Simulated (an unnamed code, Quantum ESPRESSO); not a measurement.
# PtS2 (P-3m1): zone-centre phonons, part 3 of 3

Which modes does PtS2 (P-3m1) have at the zone centre?

Quantum ESPRESSO 8.0 development, patched; DFT LDA, scalar-relativistic, plane waves, PseudoDojo norm-conserving pseudopotentials.

So far. Step 5 (Linear response at Γ): The acoustic modes at Γ come out as far as 0.3 cm⁻¹ from zero, where they should vanish, a small numerical error. Step 6 (Zone-centre analysis): The rule moves no optical mode by more than 0.1 cm⁻¹.

### 8. A second program

A second program on the same cell, potentials, cutoff and meshes tests the implementation of the phonon response, not its convergence. Its k mesh is centred on Γ.

This step: DFT LDA, scalar-relativistic, plane waves, PseudoDojo norm-conserving pseudopotentials (unnamed code).

File input.yaml:

```yaml
crystal:
  lattice:
    - [3.5592926666, 0.0, 0.0]
    - [-1.7796463333, 3.0824378688, 0.0]
    - [0.0, 0.0, 4.5387350586]
  atoms:
    - { symbol: Pt, position: [0.0, 0.0, 0.0] }
    - { symbol: S, position: [0.3333333333, 0.6666666667, 0.2616181361] }
    - { symbol: S, position: [0.6666666667, 0.3333333333, 0.7383818639] }
kpoints:
  mp_grid: { grid: [15, 15, 10] }
hamiltonian:
  xc: lda
  pseudopotentials: { kind: nc, accuracy: standard }
scf:
  occupations: { method: gaussian, width: 0.04082 }
output:
  eigenvalues: true
basis:
  ecutwfc: 1142.878
phonons:
  method: dfpt
```

Launch:

```console
$ dft run input.yaml --threads 16 --pin off --max-ram 32768MiB --backend cpu --events-out ev --progress --plain --runs-dir out
```

What it wrote:

```text
Warning: basis.ecutwfc = 1142.878 eV is below the records' recommended 1142.878222 eV, and the density's cutoff is lower with it unless basis.ecutrho_ratio is high enough to keep the records' density cutoff: compare with a run at a higher cutoff
Engine: dft, aarch64-unknown-linux-gnu
Pseudopotentials: kind: nc
Pseudopotential: Pt, nc, valence charge 18, recommended cutoff 1142.878222 eV (normal), Pt.nc.paw (PseudoDojo's, or run here from an input of PseudoDojo's; its table is named by hamiltonian.pseudopotentials.accuracy)
Pseudopotential: S, nc, valence charge 6, recommended cutoff 734.707429 eV (normal), S.nc.paw (PseudoDojo's, or run here from an input of PseudoDojo's; its table is named by hamiltonian.pseudopotentials.accuracy)
Functional definition: SPW92
  exchange = slater_x
  correlation = pw_c
Crystal: 3 atoms, lattice volume = 49.796 Å³
Basis set: ecut = 1142.878 eV, 4333 PW (Γ), exchange–correlation on 80×80×108 points (8 copies of the dense FFT grid, shifted against one another)
Bands: 19, of which v1, the nominal top of the filled ones, is band 15 counted from 1 (14 counted from 0)
Symmetry: 12 space group operations
k-points: 608 of 2250 (irreducible under 2 space group operations, time reversal used)
Non-local potential: Pt, projectors of the file, l = 0: 2, l = 1: 2, l = 2: 2, l = 3: 2
Non-local potential: S, projectors of the file, l = 0: 2, l = 1: 2, l = 2: 2
Initial density: superposition of atomic densities (chi_scale 0.1, normalization cell, long waves kept (reshape's long-wave potential 0.01 eV rms))
Initial wavefunctions: pseudopotential atomic-orbital guess
Functional: x = slater, c = lda
SCF iter   1: F=—  HF=-4159.906768 eV  |F-HF|=—  |Δ(HF+E_count)|=         —  Δρ=8.49e-2  dr2=2.54e0  ethr=3.10e-3  ⟨swp⟩=6.5  Hψ=64647  notcnv=0
preconditioner: auto → Resta (q_TF=auto, 2.507 Å⁻¹)  ε∞=7.4  [insulator: Δε(μ)=0.496 eV  Ē_g=9.768 eV  σ=0.041 eV  W_gap=1.00  n_scr=20 (ndim 8)  ℏωp=24.7 eV  f_vac=0.000  D(μ)=0.00/eV (n_scr^D=0)  ε∞_Penn≈7.4]
SCF iter   2: F=—  HF=-4159.397193 eV  |F-HF|=—  |Δ(HF+E_count)|=   5.10e-1  Δρ=2.93e-2  dr2=1.90e-1  ethr=3.10e-3  ⟨swp⟩=3.3  Hψ=27097  notcnv=0
preconditioner: auto → Kerker (q_TF=auto, 2.507 Å⁻¹)  [metal: Δε(μ)=0.014 eV  Ē_g=9.830 eV  σ=0.041 eV  W_gap=0.19  n_scr=20 (ndim 8)  ℏωp=24.7 eV  f_vac=0.000  D(μ)=0.33/eV (n_scr^D=0)]
SCF iter   3: F=—  HF=-4159.364245 eV  |F-HF|=—  |Δ(HF+E_count)|=   3.29e-2  Δρ=1.64e-2  dr2=5.34e-2  ethr=6.33e-4  ⟨swp⟩=2.2  Hψ=18795  notcnv=0
SCF iter   4: F=—  HF=-4159.350739 eV  |F-HF|=—  |Δ(HF+E_count)|=   1.35e-2  Δρ=1.67e-3  dr2=2.11e-3  ethr=1.78e-4  ⟨swp⟩=2.6  Hψ=18430  notcnv=0  defer=1
SCF iter   5: F=—  HF=-4159.350489 eV  |F-HF|=—  |Δ(HF+E_count)|=   2.50e-4  Δρ=6.02e-4  dr2=1.95e-4  ethr=7.05e-6  ⟨swp⟩=2.3  Hψ=18908  notcnv=0  defer=1
SCF iter   6: F=—  HF=-4159.350468 eV  |F-HF|=—  |Δ(HF+E_count)|=   2.04e-5  Δρ=1.24e-4  dr2=1.08e-5  ethr=6.50e-7  ⟨swp⟩=2.5  Hψ=18387  notcnv=0  defer=1
SCF iter   7: F=—  HF=-4159.350467 eV  |F-HF|=—  |Δ(HF+E_count)|=   1.23e-6  Δρ=3.35e-5  dr2=5.39e-7  ethr=3.58e-8  ⟨swp⟩=2.5  Hψ=16887  notcnv=0  defer=1
SCF iter   8: F=—  HF=-4159.350587 eV  |F-HF|=—  |Δ(HF+E_count)|=   1.20e-4  Δρ=8.21e-6  dr2=4.68e-8  ethr=1.80e-9  ⟨swp⟩=2.4  Hψ=20463  notcnv=0  defer=1
SCF iter   9: F=—  HF=-4159.350587 eV  |F-HF|=—  |Δ(HF+E_count)|=   4.15e-9  Δρ=2.02e-6  dr2=1.64e-9  ethr=1.56e-10  ⟨swp⟩=2.0  Hψ=18543  notcnv=0  defer=1
SCF iter  10: F=—  HF=-4159.350587 eV  |F-HF|=—  |Δ(HF+E_count)|=  8.46e-11  Δρ=3.19e-7  dr2=3.29e-11  ethr=5.48e-12  ⟨swp⟩=2.5  Hψ=17703  notcnv=0  defer=1
SCF iter  11: F=-4159.350587 eV  HF=-4159.350587 eV  |F-HF|=9.09e-13  |Δ(HF+E_count)|=  8.19e-12  Δρ=6.44e-8  dr2=1.76e-12  ethr=1.00e-12  ⟨swp⟩=6.1  Hψ=56382  notcnv=0
SCF 1 converged in 11 iterations: F = -4159.350587 eV  dr2 = 1.76e-12
DFPT response loops at Γ: preconditioner auto → Kerker (q_TF=auto, 2.507 Å⁻¹) (partly filled bands, converged f_vac=0.000); β = 1.00, the filter's whole step (`scf.mixing.beta` (0.50) is not read by the response loops under this deck's `scf.mixing.preconditioner`; to damp them name `kerker` or `kerker_dos`, under which they read `scf.mixing.beta`, and type it under 1.00, their step now; both keys bind the ground state too); Broyden in place of MSR1
SCF converged after 11 iterations
Free energy (F): -4159.350587 eV
Harris-Foulkes:  -4159.350587 eV  (|F-HF|=9.09e-13)
Internal energy: -4159.350459 eV  (E = F + TS)
E sigma→0 (E₀):  -4159.350523 eV
Entropy (-TS):   -0.000129 eV (-0.043 meV/atom)
Fermi energy:    13.020492 eV
--- Per-component energies (eV) ---
  E_band       = -274.923302
  E_kinetic    = 1224.246432
  E_local      = -3210.878681  (includes V_loc(G=0)·N_el)
  E_nonlocal   = 297.302437
  E_hartree    = 1022.695245
  E_xc         = -816.923861
  E_vxc        = -630.984019  (∫ρ·V_xc dr)
  E_ewald      = -2675.792030
  E_smearing   = -0.000129  (= −TS)
  E_closure    = 0.000000  (closes the sum)
  Σ components = -4159.350587   (vs F -4159.350587, Δ=0.00e0)
--- Band table (eV; the first three rows and the last of 608) ---
  k-point 0: bands = [... 11 lower, 10.5139, 11.3965, 11.3965, 13.2182, 14.1172, 14.1172, 16.2442, 18.0616]
  k-point 1: bands = [... 11 lower, 10.4882, 11.3265, 11.3265, 13.0055, 14.2360, 14.2360, 16.3723, 18.2790]
  k-point 2: bands = [... 11 lower, 10.3939, 11.1574, 11.1574, 12.5047, 14.5447, 14.5447, 16.7461, 18.7953]
  k-point 607: bands = [... 11 lower, 9.3541, 9.5831, 10.1458, 11.6704, 13.8639, 14.1898, 17.8521, 20.1155]
--- Phonons (Γ-DFPT): 4 representative perturbations + reference, on 608 of 2250 k-points (Σ response iterations 12) ---
  k mesh reduced under 2 symmetry operations, with k and −k counted as one. Each operation leaves every solved perturbation unchanged. A smaller set is not used because it would not reduce the number of displacements times k-points to solve
  ASR residual: 2.231e-4 → 0.000e0 eV/Å²; symmetrization residual: 5.209e-6 eV/Å²
  ASR residual per site (eV/Å²): 2.23e-4 5.79e-6 5.79e-6
  Γ frequencies (cm⁻¹): 0.00 0.00 0.00 299.89 299.89 311.39 311.39 324.78 334.13
  non-analytic LO–TO correction: not included (Born effective charges unavailable; polar crystals: no LO–TO splitting at Γ)
```

Run time: 63 s. Hardware: 16 threads of Arm Neoverse V2, shared host; peak memory 7.1 GiB; 15 min of CPU time.

Read from the output:

* sum-rule residual before enforcement: 2.23e-4 eV/Å²

### 9. Side by side: QE PseudoDojo and the unnamed code, PseudoDojo

Numbers from this step:

| Property | Result |
| --- | --- |
| root-mean-square difference | 0.01 cm⁻¹ |
| largest difference | 0.01 cm⁻¹ |

Frequencies side by side, by row:

| q (reciprocal lattice) | mode | QE PseudoDojo (cm⁻¹) | unnamed code, PseudoDojo (cm⁻¹) |
| --- | --- | --- | --- |
| 0 0 0 | 1 | 0 | 0 |
| 0 0 0 | 2 | 0 | 0 |
| 0 0 0 | 3 | 0 | 0 |
| 0 0 0 | 4 | 299.9 | 299.9 |
| 0 0 0 | 5 | 299.9 | 299.9 |
| 0 0 0 | 6 | 311.4 | 311.4 |
| 0 0 0 | 7 | 311.4 | 311.4 |
| 0 0 0 | 8 | 324.8 | 324.8 |
| 0 0 0 | 9 | 334.1 | 334.1 |

At the zone centre the largest difference (acoustic modes at Γ apart) is 0.003 % of the highest mode.

### 10. Outcome

* space group after relaxation: P-3m1
* volume per atom: 16.6 Å³
* highest optical zone-centre mode (no LO-TO term): 334.1 cm⁻¹
* lowest optical zone-centre mode: 299.9 cm⁻¹
* imaginary optical modes at the zone centre (no q mesh in this session): none
* largest difference from the unnamed code, PseudoDojo: 0.01 cm⁻¹

What this shows: At the LDA level the optical modes of PtS2 (P-3m1) at the zone centre run from 300 to 334 cm⁻¹. The gap seen at the start closed on the way, so the cell was relaxed with fixed occupations and the response was solved with smearing. Of the 6 optical modes, 3 are Raman active alone and 3 are infrared active alone; inversion symmetry keeps the two sets apart. QE PseudoDojo and the unnamed code, PseudoDojo agree to 0.01 cm⁻¹ (0.003 % of the highest mode compared) on all solved modes but the acoustic ones at Γ, without the LO-TO term. These are harmonic frequencies at zero temperature: anharmonic shifts and linewidths and thermal expansion are left out. Spin-orbit coupling is left out, which can matter for the heavy elements here. In a metal the frequencies hang on the k mesh and the smearing, most of all near Kohn anomalies. The build is a development version in which the Raman tensors of release 7.5 are mended; dynmat.x leaves out the electro-optic term of LO lines. The gap of 0.85 eV at the start closed as the cell relaxed. The gap is closed at this level, which can be the usual underestimate of semilocal functionals and leaves polar modes without their LO-TO splitting; the narrow smearing kept for a small-gap crystal asks for a denser k mesh than was used.

[Host names and launcher messages were left out of these logs when they were recorded.]

[Logs are printed without paths, hosts, clocks, repeated set-up lines and the standing remarks that a program may print on its own settings, such as how far it seeks lower states.]

[Hosts, paths, dates, database ids (printed as entryN), source tags and the programs' standing remarks are cut or masked in the printed files.]
